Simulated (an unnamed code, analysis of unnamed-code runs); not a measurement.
## Where Sn_Ca puts its levels in the gap of CaO (Fm-3m)

Wanted: the transition levels of a substitutional impurity in CaO (Fm-3m), from a cell of 64 host atoms with 1 Ca taken out and 1 Sn put in.

Program: the unnamed code. Level of theory: place-levels on LDA runs: charge-transition levels and formation energies with image-charge correction and potential alignment at the atomic sites. Results are calculated unless marked as measured.

## (1) The structure

The cell holds 64 atoms: 31 Ca, 32 O and 1 Sn. Cell: a = 9.416 Å, b = 9.416 Å, c = 9.416 Å, α = 90.0°, β = 90.0°, γ = 90.0°. It derives from CaO (space group Fm-3m). Nearest the centre at fractional (0.500, 0.500, 0.500): Sn57 at 0.00 Å, O63 at 2.35 Å, O62 at 2.35 Å, O61 at 2.35 Å, O31 at 2.35 Å, O46 at 2.35 Å, O53 at 2.35 Å, Ca58 at 3.33 Å.

As a file:

```xyz
64
Lattice="9.4158 0.0000 0.0000 0.0000 9.4158 0.0000 0.0000 0.0000 9.4158" Properties=species:S:1:pos:R:3 pbc="T T T"
Ca    0.0000    0.0000    0.0000
Ca    0.0000    2.3540    2.3540
Ca    2.3540    0.0000    2.3540
Ca    2.3540    2.3540    0.0000
O     0.0000    0.0000    2.3540
O     0.0000    2.3540    0.0000
O     2.3540    0.0000    0.0000
O     2.3540    2.3540    2.3540
Ca    0.0000    0.0000    4.7079
Ca    0.0000    2.3540    7.0619
Ca    2.3540    0.0000    7.0619
Ca    2.3540    2.3540    4.7079
O     0.0000    0.0000    7.0619
O     0.0000    2.3540    4.7079
O     2.3540    0.0000    4.7079
O     2.3540    2.3540    7.0619
Ca    0.0000    4.7079    0.0000
Ca    0.0000    7.0619    2.3540
Ca    2.3540    4.7079    2.3540
Ca    2.3540    7.0619    0.0000
O     0.0000    4.7079    2.3540
O     0.0000    7.0619    0.0000
O     2.3540    4.7079    0.0000
O     2.3540    7.0619    2.3540
Ca    0.0000    4.7079    4.7079
Ca    0.0000    7.0619    7.0619
Ca    2.3540    4.7079    7.0619
Ca    2.3540    7.0619    4.7079
O     0.0000    4.7079    7.0619
O     0.0000    7.0619    4.7079
O     2.3540    4.7079    4.7079
O     2.3540    7.0619    7.0619
Ca    4.7079    0.0000    0.0000
Ca    4.7079    2.3540    2.3540
Ca    7.0619    0.0000    2.3540
Ca    7.0619    2.3540    0.0000
O     4.7079    0.0000    2.3540
O     4.7079    2.3540    0.0000
O     7.0619    0.0000    0.0000
O     7.0619    2.3540    2.3540
Ca    4.7079    0.0000    4.7079
Ca    4.7079    2.3540    7.0619
Ca    7.0619    0.0000    7.0619
Ca    7.0619    2.3540    4.7079
O     4.7079    0.0000    7.0619
O     4.7079    2.3540    4.7079
O     7.0619    0.0000    4.7079
O     7.0619    2.3540    7.0619
Ca    4.7079    4.7079    0.0000
Ca    4.7079    7.0619    2.3540
Ca    7.0619    4.7079    2.3540
Ca    7.0619    7.0619    0.0000
O     4.7079    4.7079    2.3540
O     4.7079    7.0619    0.0000
O     7.0619    4.7079    0.0000
O     7.0619    7.0619    2.3540
Sn    4.7079    4.7079    4.7079
Ca    4.7079    7.0619    7.0619
Ca    7.0619    4.7079    7.0619
Ca    7.0619    7.0619    4.7079
O     4.7079    4.7079    7.0619
O     4.7079    7.0619    4.7079
O     7.0619    4.7079    4.7079
O     7.0619    7.0619    7.0619
```

Screening for the image-charge correction: ε∞ = 3.86, ε0 = 15.75, from a response run on this crystal (DFPT, PBEsol) at that run's own cell.

The cell's shortest repeat is 9.4 Å.

## (2) What was run first

Levels follow from differences of total energies between charge states, each relaxed by itself.

Random displacements of about 0.05 Å break the site symmetry at the start, so that the relaxation can reach a distorted minimum if there is one. Forces are taken at the zone centre alone. The cell holds 1 electron fewer than the neutral one, with a uniform background that keeps it neutral on the whole. The electron count is odd, so at least one spin is unpaired; this run locks the moment at 1 μB.

The sampling was tested on the host first: at the k-points planned (1x1x1 Gamma-centred) its energy lies 0.051 eV an atom from the dense-mesh value, so the final energies take a denser sampling.

One state's input; the others differ in charge, spin, start and seed, and in occupations where the table says so.

Contents of qp1_M1.relax_smeared/input.yaml:

```yaml
crystal:
  lattice:
    - [4.70791184, 0.0, 0.0]
    - [0.0, 4.70791184, 0.0]
    - [0.0, 0.0, 4.70791184]
  atoms:
    - { symbol: Ca, position: [0.0, 0.0, 0.0] }
    - { symbol: Ca, position: [0.0, 0.5, 0.5] }
    - { symbol: Ca, position: [0.5, 0.0, 0.5] }
    - { symbol: Ca, position: [0.5, 0.5, 0.0] }
    - { symbol: O, position: [0.0, 0.0, 0.5] }
    - { symbol: O, position: [0.0, 0.5, 0.0] }
    - { symbol: O, position: [0.5, 0.0, 0.0] }
    - { symbol: O, position: [0.5, 0.5, 0.5] }
  supercell: [2, 2, 2]
  defects: [{ substitution: { at: 56, symbol: Sn } }]
total_charge: 1
basis:
  ecutwfc: 420
  xc_grid: 2
hamiltonian:
  xc: lda
kpoints:
  mp_grid: { grid: [1, 1, 1] }
magnetization:
  spin_polarized: true
  initial_magnetization: 1
  spin_locking: { lock_magnetization: hard }
scf:
  occupations: { method: fermi_dirac, width: 0.01 }
  max_iter: 100
output:
  forces: true
  charged_corrections: { epsilon: 3.86, static_epsilon: 15.75 }
relax:
  f_tol: 0.01
  max_steps: 80
  random_displacement: { amplitude: 0.05, seed: 994 }
checkpoint:
  write: "../qp1_M1.relax_smeared.run"
  compress: false
  write_wavefunctions: true
  write_every: 100000
```

Launch:

```bash
dft run input.yaml --threads 8 --pin off --max-ram 14131MiB --backend cpu --events-out ev --progress --plain --runs-dir out
```

The relaxed structure is kept and the sampling changed to a 2×2×2 shifted mesh.

The run of this state that the levels use, under LDA:

Contents of qp1_M1.point/input.yaml:

```yaml
crystal:
  checkpoint: "../qp1_M1.relax_smeared.run"
  host: checkpoint
total_charge: 1
basis:
  ecutwfc: 420
  xc_grid: 2
hamiltonian:
  xc: lda
kpoints:
  mp_grid: { grid: [2, 2, 2], shift: [0.5, 0.5, 0.5] }
magnetization:
  spin_polarized: true
  initial_magnetization: 1
  spin_locking: { lock_magnetization: hard }
scf:
  occupations: { method: fermi_dirac, width: 0.01 }
  max_iter: 100
output:
  forces: true
  eigenvalues: true
  charged_corrections:
    epsilon: 3.86
    static_epsilon: 15.75
    defect_position: [0.5, 0.5, 0.5]
  eigenstates: { localisation: true }
  populations: true
  efg: {}
  band_densities: [{ bands: [v1, v1] }, { bands: [c1, c1] }]
  write_density: true
  write_potential: true
  volumetric_format: npy
  elf: true
checkpoint:
  write: "../qp1_M1.point.run"
  compress: false
  write_wavefunctions: false
  write_every: 100000
```

Relaxations under LDA at the zone centre alone; times on 8 threads of Arm Neoverse V1, shared host:

```csv
charge,moment (μB),occupations,outcome,steps,largest displacement against the far atoms (Å),time
0,0,fermi-dirac,converged,5,0.11,17 s
+1,1,fermi-dirac,converged,5,0.05,36 s
```

Single points under LDA at a 2×2×2 shifted mesh; times on 8 threads of Arm Neoverse V1, shared host:

```csv
charge,moment (μB),occupations,outcome,time
0,0,fermi-dirac,converged,56 s
+1,1,fermi-dirac,converged,2.7 min
```

Distances (Å) from Sn57 to the nearest atoms after relaxation with LDA:

```csv
charge,moment (μB),1.,2.,3.,4.,5.,6.
0,0,O 2.46,O 2.46,O 2.46,O 2.46,O 2.46,O 2.46
+1,1,O 2.30,O 2.30,O 2.30,O 2.30,O 2.31,O 2.31
```

## (3) Levels against the band edges, LDA

A charged cell interacts with its images and the background, and its potential has another zero than the host's. place-levels removes the first by a point-charge model, screened by the static dielectric constant since the ions have relaxed around the charge, and the second by comparing potentials at atoms far from the defect.

The host is a run of the defect-free crystal in the same cutoffs, grids and k-points, so that basis and sampling errors cancel in part in the differences. The host is run in a cell of 8 atoms on a matching mesh. Its band edges are searched through the zone by a band path, so the gap is smaller than, or equal to, that on the mesh. Chemical potentials are energies per atom of Ca (fcc) and Sn (alpha-Sn (diamond)), run with the same functional and cutoff.

Contents of levels.point.yaml:

```yaml
host:
  run: host.point.run
states: [q0.point.run, qp1_M1.point.run]
geometry_from:
  q0.point.run: q0.relax_smeared.run
  qp1_M1.point.run: qp1_M1.relax_smeared.run
chemical_potentials:
  Ca:
    energy: -1772.602463
    dataset: <sha256 of the dataset>
  Sn:
    energy: -5879.513443
    dataset: "<sha256 of the dataset>"
epsilon: 3.86
static_epsilon: 15.75
vertical:
  - { from: qp1_M1.point.run, to: qp1_M1.point_neutral.run }
```

Launch:

```bash
dft place-levels levels.point.yaml -- --threads 8 --pin off --max-ram 14131MiB
```

Numbers of over 12 decimals in the logs are rounded to 6 here.

The program printed:

```text
(+1/0) 1.906 eV above the valence edge, 1.545 eV under the conduction edge
formation energy of charge +1: +2.814 eV with the Fermi level at the valence edge
formation energy of charge 0: +4.720 eV with the Fermi level at the valence edge
vertical +1 to 0: no energy, since no alignment is typed
  the change from vertical[0].from (qp1_M1.point.run) to vertical[0].to (qp1_M1.point_neutral.run): by its potential at epsilon 3.86 it stands at 0.499 0.500 0.500, with an rms radius of about 2.0 Å (1.1 1.1 1.1 Å across the planes of the cell's vectors); [...]
  edges by lda, gap 3.451 eV; the host is sampled to repeats of 26.63 Å
  the defect's cells are sampled to repeats of 26.63 Å, like sampling
  charge +1: -78724.5682 eV with its correction of +0.241 eV, at epsilon 15.75, aligned at sites: +0.1037 eV, mean over 37 atomic sites at or beyond 4.71 Å from the defect at [0.5000, 0.5000, 0.5000], with +0.000000 for the charge's moments and without [...]
  charge 0: +0.000 eV for its dipole among its images, +0.000 omitted
  of states[1] (qp1_M1.point.run): it set out from the moments of a save, which an earlier run chose (saved_moments_taken)
  of vertical[0].from (qp1_M1.point.run): it set out from the moments of a save, which an earlier run chose (saved_moments_taken)
```

Elapsed: 0.28 s, on 8 threads of Arm Neoverse V1, shared host.

Levels between the charges placed, in eV above the valence top:

```csv
,gap (eV),(+1/0)
LDA,3.45,1.91
```

Corrections by state:

```csv
charge,moment (μB),image terms and alignment (eV),band filling (eV),ε used,"over the lowest of its charge, as the program ranks them, band filling apart (eV)"
+1,1.0,0.241,-,15.75,0.000
0,0.0,0.000,-,-,0.000
```

The charged structures listed were also run neutral, and place-levels reads from each pair, by the potential or the spins, how wide the charge is by which they differ; that can be the carrier of either run.

```csv
charge,rms radius (Å),spread where it is widest against the cell (Å),wide from (Å),reading
+1,2.0,1.13,1.63,narrow
```

The neutral runs of these pairs need not share the spin of the lowest neutral state, and very wide values only mean spread over the cell.

From the program's caveats on the states, each cut to its opening words:

- charge +1 (1 μB): it set out from the moments of a save, which an earlier run chose

Chemical potentials of the elements' reference phases, run alike. Formation energy by charge state (elemental references; gap 3.45 eV):

```csv
charge,at valence top (eV),at conduction bottom (eV),correction included (eV)
+1,2.81,6.27,0.24
0,4.72,4.72,0.00
```

Fermi level (eV), lowest formation energy (eV) and a bar from the least value:
```
     0.00       2.81 
     0.31       3.13 #####
     0.63       3.44 ##########
     0.94       3.75 ###############
     1.25       4.07 ####################
     1.57       4.38 #########################
     1.88       4.70 ##############################
     2.20       4.72 ##############################
     2.51       4.72 ##############################
     2.82       4.72 ##############################
     3.14       4.72 ##############################
     3.45       4.72 ##############################
```

## (4) Summary of results

```
gap of the host                                                             : 3.45 eV (LDA)
level (plus 1/0)                                                            : 1.91 eV above the valence top
lowest of the charges placed, just above the valence top (0.02 eV)          : +1
lowest of the charges placed, just below the conduction bottom (0.02 eV)    : 0
lowest formation energy at mid-gap of the charges run, elemental references : 4.54 eV
```

In words: Of the charges placed (0 and +1), the lowest changes at 1.91 eV (+1/0) above the valence top, in a gap of 3.45 eV. Charges above +1 and below 0 were not placed, so these runs say nothing of levels that involve them. States placed: +1 at 1 μB; 0 at 0 μB. Other spin states or structures, where not listed, weren't placed. Sn is taken at its element; compounds, which aren't counted here, bound the chemical potentials and would shift these formation energies. Keep in mind: LDA makes the gap too small and tends to spread out bound carriers; where a gas molecule sets a chemical potential or the host's formation energy, its binding is uncorrected; spin–orbit coupling, which can matter with heavy atoms, is left out; force components of up to 0.19 eV/Å remain in a run at the final settings.

[Logs are printed without paths, hosts, clocks, repeated set-up lines and the standing remarks that a program may print on its own settings, such as how far it seeks lower states.]

[Hosts, paths, dates, database ids (printed as entryN), source tags and the programs' standing remarks are cut or masked in the printed files.]

[Where a table of states has a column of steps, it counts the stored structures, which are thinned; the runs took as many ionic steps or more.]

[A defect's name tells the site on which it was built; relaxed atoms can leave that site.]

[For some hosts the program warned that the k-mesh of the response run may be too coarse for force constants and the static dielectric constant; such warnings are not shown here.]
